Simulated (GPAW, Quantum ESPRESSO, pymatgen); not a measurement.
# How much do settings and programs move the PBE cell of V?, part 2 of 2

A determination of V (Journal of the Electrochemical Society 107 69 1960; from the Crystallography Open Database) has the symmetry Im-3m by its coordinates and, in the standard setting, a = 3.0241 Å, at 298.15 K. Of 7 other database entries left by a screen for date, conditions and known doubts (one for each paper, copies merged, outliers from papers on other subjects dropped), 7 agree within 0.3 % on the edges; their volumes differ by -0.7 to +0.4 %. The database also has entries of this formula in Fm-3m, which weren't examined. The runs start from another database entry of the same phase, not among these (a = 3.0259 Å). The calculations give a static lattice, without the thermal and zero-point expansion that the measured cell holds, so a cell somewhat smaller than measured can be the better one. Before PBE is judged against this, how far do numerical settings and the program move its result?

Plane-wave DFT relaxations.

So far, final volume (Å³): step 2 (PBE, the base run (Quantum ESPRESSO, GBRV 1.5 ultrasoft)) 13.4; step 3 (k-mesh 8×8×8) 13.4; step 4 (cutoff 734.707 eV, other density grid) 13.4; step 5 (k-mesh 11×11×11) 13.5.

**6. PBE, k-mesh 20×20×20**

Level of this step: DFT, PBE, plane waves, GBRV 1.5 ultrasoft potentials, scalar-relativistic, no spin, cell and ions relaxed at zero pressure, no thermal or zero-point expansion (Quantum ESPRESSO).

This run takes the base input with another k-mesh, to see whether the cell has converged in Brillouin-zone sampling.

Input file pw.in:

```
&control
  calculation = 'vc-relax'
  pseudo_dir = './'
  outdir = './tmp'
  disk_io = 'none'
  tstress = .true.
  tprnfor = .true.
  forc_conv_thr = 3.89e-04
  etot_conv_thr = 1.0e-4
  nstep = 60
/
&system
  ibrav = 0
  nat = 1
  ntyp = 1
  ecutwfc = 40
  ecutrho = 240
  occupations = 'smearing'
  smearing = 'fd'
  degauss = 0.00367
/
&electrons
  conv_thr = 5.0e-09
  mixing_beta = 0.4
  electron_maxstep = 120
/
&ions
/
&cell
  press_conv_thr = 0.15
/
ATOMIC_SPECIES
  V 50.941 v_pbe_v1.4.uspp.F.UPF
CELL_PARAMETERS angstrom
  -1.51294500 1.51294500 1.51294500
  1.51294500 -1.51294500 1.51294500
  1.51294500 1.51294500 -1.51294500
ATOMIC_POSITIONS crystal
  V 0.00000000 0.00000000 0.00000000
K_POINTS automatic
  20 20 20 0 0 0
```

Run with:

```sh
> OMP_NUM_THREADS=1 mpirun -n 4 pw.x -nk 4 -in pw.in > pw.x.log
```

The program printed:

```text
[banner, memory and clock lines left out]
Program PWSCF v.7.5 starts

          URL

     Message from routine setup:
     using ibrav=0 with symmetry is DISCOURAGED, use correct ibrav instead

     G-vector sticks info

     bravais-lattice index     =            0
     lattice parameter (alat)  =       4.9520  a.u.
     unit-cell volume          =      93.4816 (a.u.)^3
     number of atoms/cell      =            1
[...]
Computing stress (Cartesian axis) and pressure

     negative rho (up, down):  1.565E-03 0.000E+00
          total   stress  (Ry/bohr**3)                   (kbar)     P=        0.02
[...]
-0.00000000   0.00000014  -0.00000000           -0.00        0.02       -0.00
  -0.00000000  -0.00000000   0.00000014           -0.00       -0.00        0.02

     Message from routine punch:
     Nothing written, as per user request (disk_io='none')

     [... timings left out ...]
[key lines of the parts left out:]
!    total energy              =    -145.07522365 Ry
the Fermi energy is    16.6226 ev
convergence has been achieved in   9 iterations
```

Run time: 20 s. Hardware: 4 MPI ranks of Intel Xeon at 2.50GHz (Skylake/Cascade Lake), shared host; peak memory 0.25 GiB.

Conventional cell: a = 2.9963 Å (-0.92 %); volume 13.450 Å³ an atom.

PBE, k-mesh 20×20×20: volume error -2.7 %, against -2.8 % for PBE; the edges move by 0.04 % at most.

**7. PBE (GPAW)**

Another program, GPAW, with other potentials tests how much of the PBE result belongs to the implementation.

An ASE script drives it: GPAW 26.7.0, plane waves to 700 eV, k-mesh 15×15×15, Fermi–Dirac 0.05 eV, symmetry fixed, BFGS on atoms and cell to 0.01 eV/Å.

Run with:

```sh
> OMP_NUM_THREADS=1 mpirun -n 4 gpaw python run.py > run.log
```

The program printed:

```text
Step     Time          Energy          fmax
BFGS:    0 --:--:--       -8.516577        0.348392
BFGS:    1 --:--:--       -8.520120        0.126111
BFGS:    2 --:--:--       -8.520638        0.003051
converged: True
cell: [  2.60014   2.60014   2.60014 109.47122 109.47122 109.47122]
pressure (GPa): 0.036
```

Conventional cell: a = 3.0024 Å (-0.72 %); volume 13.532 Å³ an atom.

PBE (GPAW): volume error -2.1 %, against -2.8 % for PBE; the edges move by 0.24 % at most; the session doesn't test why, and the cutoff of that run wasn't checked.

**8. PBE (QE, PseudoDojo)**

Quantum ESPRESSO runs PBE again with another set of potentials, PseudoDojo 0.4.1 norm-conserving, and a cutoff of 1143 eV that wasn't tested.

pw.in: that of step 6 with these lines changed.

```diff
@@ -15,4 +15,4 @@
   ntyp = 1
-  ecutwfc = 40
-  ecutrho = 240
+  ecutwfc = 84
+  ecutrho = 336
   occupations = 'smearing'
@@ -32,3 +32,3 @@
 ATOMIC_SPECIES
-  V 50.941 v_pbe_v1.4.uspp.F.UPF
+  V 50.941 V.upf
 CELL_PARAMETERS angstrom
@@ -40,2 +40,2 @@
 K_POINTS automatic
-  20 20 20 0 0 0
+  15 15 15 0 0 0
```

Run with:

```sh
> OMP_NUM_THREADS=1 mpirun -n 4 pw.x -nk 4 -in pw.in > pw.x.log
```

The program printed:

```text
[banner, memory and clock lines left out]
Program PWSCF v.7.5 starts

          URL

     Message from routine setup:
     using ibrav=0 with symmetry is DISCOURAGED, use correct ibrav instead

     G-vector sticks info

     bravais-lattice index     =            0
     lattice parameter (alat)  =       4.9520  a.u.
     unit-cell volume          =      93.4816 (a.u.)^3
     number of atoms/cell      =            1
[...]
Total force =     0.000000     Total SCF correction =     0.000000

     Computing stress (Cartesian axis) and pressure

          total   stress  (Ry/bohr**3)                   (kbar)     P=       -0.11
[...]
0.00000000  -0.00000077  -0.00000000            0.00       -0.11       -0.00
  -0.00000000   0.00000000  -0.00000077           -0.00        0.00       -0.11

     Message from routine punch:
     Nothing written, as per user request (disk_io='none')

     [... timings left out ...]
[key lines of the parts left out:]
!    total energy              =    -147.61755907 Ry
the Fermi energy is    16.6951 ev
convergence has been achieved in  10 iterations
```

Elapsed: 43 s, on 4 MPI ranks; peak memory 0.24 GiB; 2.8 min of CPU time.

Conventional cell: a = 2.9968 Å (-0.90 %); volume 13.457 Å³ an atom.

PBE (QE, PseudoDojo): volume error -2.7 %, against -2.8 % for PBE; the edges move by 0.06 % at most.

**9. Side by side**

```
                 run  Δa (%)  ΔV (%)  wall time
                 PBE   -0.96    -2.8       12 s
   PBE, k-mesh 8×8×8   -1.14    -3.4      5.7 s
  PBE, cutoff 735 eV   -0.96    -2.9       25 s
PBE, k-mesh 11×11×11   -0.89    -2.6      7.5 s
PBE, k-mesh 20×20×20   -0.92    -2.7       20 s
          PBE (GPAW)   -0.72    -2.1          –
PBE (QE, PseudoDojo)   -0.90    -2.7       43 s
```

Quantum ESPRESSO times are on 4 MPI ranks of Intel Xeon at 2.50GHz (Skylake/Cascade Lake), shared host.

**10. Summary of results**

| Item | Value |
| --- | --- |
| measured volume | 13.828 Å³ an atom |
| PBE, base settings | 13.434 Å³ an atom (-2.8 %) |
| range over the runs of the table | -3.4 to -2.1 % |

**Reading.** Among the runs of the table, settings and programs move the PBE volume by 0.7 points at most (PBE (GPAW)) and single edges by 0.24 %, against a volume error of -2.8 % in the base run. A denser mesh and a higher cutoff move no edge by more than 0.04 %. Across programs and their potentials the volume differs by +0.7 points (PBE (GPAW)) and +0.2 points (PBE (QE, PseudoDojo)); their own cutoffs and meshes weren't tested, so this compares set-ups and not programs. Thermal and zero-point motion add to the measured volume, from a few tenths of a percent in stiff or open networks to a few percent in soft salts, soft metals and crystals of the lightest elements. A static lattice lacks it, so the fair target lies below the measured volume, by an amount that wasn't calculated. The other entries differ from the reference by up to 0.7 % in volume. The series held 12 more runs that this account leaves out, of which 2 used unsound settings on purpose. Their results may lie outside the ranges given here.

[Logs are printed without paths, hosts, clocks, repeated set-up lines and the standing remarks that a program may print on its own settings, such as how far it seeks lower states.]

[Hosts, paths, dates, database ids (printed as entryN), source tags and the programs' standing remarks are cut or masked in the printed files.]

[Quantum ESPRESSO's closing line is left out.]
